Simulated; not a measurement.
# Screening in SrZrO3 (P4mm), part 2 of 2

How strongly does SrZrO3 (P4mm) screen? Routes: perturbation theory, a sum over states and the RPA step of G0W0.

Linear response on LDA, plane waves, PAW. Known limits of the many-body steps: not at the basis limit; no spin-orbit coupling; coarse k mesh.

So far. Step 2 (Response to a homogeneous field): One over ε∞ averages 0.22, near the quarter of exact exchange in PBE0. Step 3 (Independent-particle spectrum): The sum gives ε∞ = 4.75 and 4.71 without local fields.

## Step 3: Independent-particle spectrum (continued)

Level of this step: independent-particle optics on LDA, plane waves, PAW; PAW set soft_1.

Independent particles, no local fields, Gaussian width 0.2 eV. Loss function against photon energy; read off at these points:

| photon energy (eV) | xx=yy | zz |
| --- | --- | --- |
| 3.00 | 0 | 0 |
| 3.50 | 3.6e-4 | 1.7e-6 |
| 4.00 | 0.0126 | 5.7e-4 |
| 4.50 | 0.0302 | 0.0136 |
| 5.00 | 0.0474 | 0.0422 |
| 5.50 | 0.0657 | 0.0642 |
| 6.00 | 0.0881 | 0.0867 |
| 6.50 | 0.142 | 0.212 |
| 7.00 | 0.197 | 0.215 |
| 7.50 | 0.227 | 0.171 |
| 8.00 | 0.214 | 0.135 |
| 8.50 | 0.192 | 0.223 |
| 9.00 | 0.189 | 0.176 |
| 9.50 | 0.214 | 0.203 |
| 10.00 | 0.241 | 0.240 |
| 10.50 | 0.287 | 0.300 |
| 11.00 | 0.401 | 0.457 |
| 11.50 | 0.506 | 0.643 |
| 12.00 | 0.592 | 0.924 |
| 12.50 | 1.05 | 1.24 |
| 12.90 | 1.30 | 1.08 |
| 13.00 | 1.27 | 0.962 |
| 13.50 | 0.723 | 0.546 |
| 14.00 | 0.497 | 0.382 |
| 14.50 | 0.473 | 0.384 |
| 15.00 | 0.459 | 0.386 |
| 15.50 | 0.486 | 0.450 |
| 16.00 | 0.499 | 0.519 |
| 16.50 | 0.522 | 0.493 |
| 17.00 | 0.440 | 0.420 |
| 17.50 | 0.448 | 0.484 |
| 18.00 | 0.430 | 0.525 |
| 18.50 | 0.383 | 0.341 |
| 19.00 | 0.380 | 0.297 |
| 19.50 | 0.327 | 0.296 |
| 20.00 | 0.292 | 0.265 |
| 20.50 | 0.254 | 0.248 |
| 21.00 | 0.350 | 0.346 |
| 21.50 | 0.358 | 0.348 |
| 22.00 | 0.370 | 0.450 |
| 22.50 | 0.323 | 0.405 |
| 23.00 | 0.300 | 0.347 |
| 23.50 | 0.351 | 0.358 |
| 24.00 | 0.556 | 0.657 |
| 24.50 | 0.713 | 1.16 |
| 25.00 | 1.08 | 1.55 |

## Step 4: RPA screening from the G0W0 run

Now the one-shot GW correction: screening in the RPA, then the self-energy of the levels asked for. This step takes PAW set soft_1 files.

This step: G0W0 on LDA, plane waves, PAW; PAW set soft_1.

input.yaml reads:

```yaml
crystal:
  lattice:
    - [4.176861, 0.0, 0.0]
    - [0.0, 4.176861, 0.0]
    - [0.0, 0.0, 4.274988]
  atoms:
    - { symbol: Sr, position: [0.5, 0.5, 0.558984] }
    - { symbol: Zr, position: [0.0, 0.0, 0.004599] }
    - { symbol: O, position: [0.0, 0.0, 0.479002] }
    - { symbol: O, position: [0.5, 0.0, 0.950708] }
    - { symbol: O, position: [0.0, 0.5, 0.950708] }
kpoints:
  mp_grid: { grid: [4, 4, 4] }
hamiltonian:
  xc: lda
  pseudopotentials: { kind: paw, paw: { folder: soft_1 }, xc_functional: pbe }
scf:
  occupations: { method: fixed }
gw:
  n_empty_bands: 590
  ecut_chi: 230.0
  qp_bands: [v2, c2]
  qp_kpoints: band_edges
  screening: { model: contour_deformation }
```

Started as:

```bash
> dft run input.yaml --threads 3 --pin off --max-ram 92160MiB --backend cuda --events-out ev --progress --plain --runs-dir out --devices 1 --max-vram 13GiB
```

Numbers of over 12 decimals in the logs are rounded to 6 here.

The log of the run:

```text
GPUs: using 1 of 1 available (devices: 1).
[...]
GPU FFT provider: cuFFT
GPU libraries: cuBLAS 13.8.2, cuFFT 12.4.0, cuSOLVER 12.3.4
Crystal: 5 atoms, lattice volume = 74.582 Å³
Basis set: ecut = 420 eV, 1407 PW (Γ)
Bands: 25, of which v1, the nominal top of the filled ones, is band 20 counted from 1 (19 counted from 0)
Symmetry: 8 space group operations
[...]
k-points: 18 of 64 (time reversal used)
[...]
1    22     12.6859   -11.2853    -5.0734   -17.5311  0.7868    13.8758    13.8582  root
[...]
17    19      7.9710   -25.3463     4.1365   -20.4852  0.7371     7.2389     7.2465  root
    17    20      7.9710   -25.3463     4.1365   -20.4852  0.7371     7.2389     7.2465  root
    17    21     14.0868    -8.1417    -4.7535   -14.0400  0.8094    15.2476    15.2316  root
    17    22     14.0868    -8.1417    -4.7535   -14.0400  0.8094    15.2476    15.2316  root
[key lines of the parts left out:]
SCF converged after 8 iterations
Free energy (F): -9196.697716 eV
Fermi energy:    7.982274 eV
```

Elapsed: 57 s, on 1 × NVIDIA H100 80GB HBM3 (shared by 6 runs) with 3 threads of AMD EPYC 7R13 (Zen 3), shared host; peak memory 2.5 GiB.

This step gave:

- bands summed: 610
- RPA ε∞ on this mesh (eigenvalues): 4.379, 4.391, 4.391
- plane waves in the screening matrix: 603
- G0W0 gap on the mesh: 5.071 eV
- k of the valence top: 0, -0.5, -0.5
- k of the conduction bottom: 0, 0, 0
- starting gap on the mesh: 3.220 eV
- least direct G0W0 gap on the computed points: 5.494 eV

The gap on the mesh goes from 3.22 eV to 5.07 eV, a correction of +1.85 eV. Between the two edge states, bare exchange in place of the xc potential would open the gap by 11.02 eV, and correlation takes back 9.16 eV.

Mean over the mesh in bins of 0.25 1/Å. The static inverse dielectric function, diagonal by length of q+G:

| length of q+G (Å⁻¹) | static inverse dielectric function, diagonal |
| --- | --- |
| 0.37 | 0.264 |
| 0.49 | 0.278 |
| 0.78 | 0.340 |
| 1.01 | 0.394 |
| 1.24 | 0.453 |
| 1.51 | 0.521 |
| 1.74 | 0.574 |
| 1.98 | 0.626 |
| 2.24 | 0.679 |
| 2.48 | 0.720 |
| 2.73 | 0.759 |
| 3.01 | 0.795 |
| 3.26 | 0.821 |
| 3.50 | 0.843 |
| 3.76 | 0.864 |
| 4.25 | 0.894 |
| 4.51 | 0.907 |
| 4.75 | 0.919 |
| 5.00 | 0.929 |
| 5.25 | 0.938 |
| 5.50 | 0.946 |
| 5.75 | 0.953 |
| 6.00 | 0.959 |
| 6.25 | 0.965 |
| 6.50 | 0.970 |
| 6.75 | 0.975 |
| 7.00 | 0.979 |
| 7.25 | 0.982 |
| 7.50 | 0.985 |
| 7.70 | 0.987 |

## Step 5: The values together

Times are wall times on 1 × NVIDIA H100 80GB HBM3 (shared by 6 runs) with 3 threads of AMD EPYC 7R13 (Zen 3), shared host, good to a factor of about two.

| method | mesh | ε∞, low | middle | high | mean | time |
| --- | --- | --- | --- | --- | --- | --- |
| perturbation theory (local fields and xc kernel) | 6×6×6 (response on 216 points) | 4.47 | 4.56 | 4.56 | 4.53 | 39 s |
| sum over states (no local fields) | 6×6×6 | 4.71 | 4.75 | 4.75 | 4.73 | 27 s |
| RPA with local fields, on the GW mesh | 4×4×4 | 4.38 | 4.39 | 4.39 | 4.39 | 57 s |

## Step 6: Outcome

- perturbation theory (local fields and xc kernel): 4.47, 4.56, 4.56
- sum over states (no local fields): 4.71, 4.75, 4.75
- RPA with local fields, on the GW mesh: 4.38, 4.39, 4.39

In words: Mean Born effective charge: Sr1 2.52, Zr2 5.73, O3 -2.67, O4 -2.79 e. Distinct peaks of the ε₂ (xx=yy) stand at 6.1, 9.2 and 23.1 eV; the one at 6.1 eV is strongest. The loss function (xx=yy) has its highest peak at 12.9 eV. The sum without local fields gives 4.73 in the mean against 4.53 by perturbation theory; local fields lower ε∞ and the xc kernel gives part of it back, though the sum also carries the error of its own mesh. The RPA values on the 4×4×4 mesh average 0.97 times those of perturbation theory (means 4.39 and 4.53). Without the xc kernel RPA should lie a little lower, as the mean does. LDA usually puts the gap too low, which tends to raise ε∞. Ions are clamped, so the lattice part of the static constant is not in these numbers.

[Paths, hosts, dates, memory and timing lines, banners, echoed tables and standing remarks are left out of the program output.]

[Logs are printed without paths, hosts, clocks, repeated set-up lines and the standing remarks that a program may print on its own settings, such as how far it seeks lower states.]

[Runs of the session that timed out or met a known fault of the program may be left out.]

[Cells called generated may have been cut or substituted from an entry of the Crystallography Open Database or the Materials Project.]

[Hosts, paths, dates, database ids (printed as entryN), source tags and the programs' standing remarks are cut or masked in the printed files.]
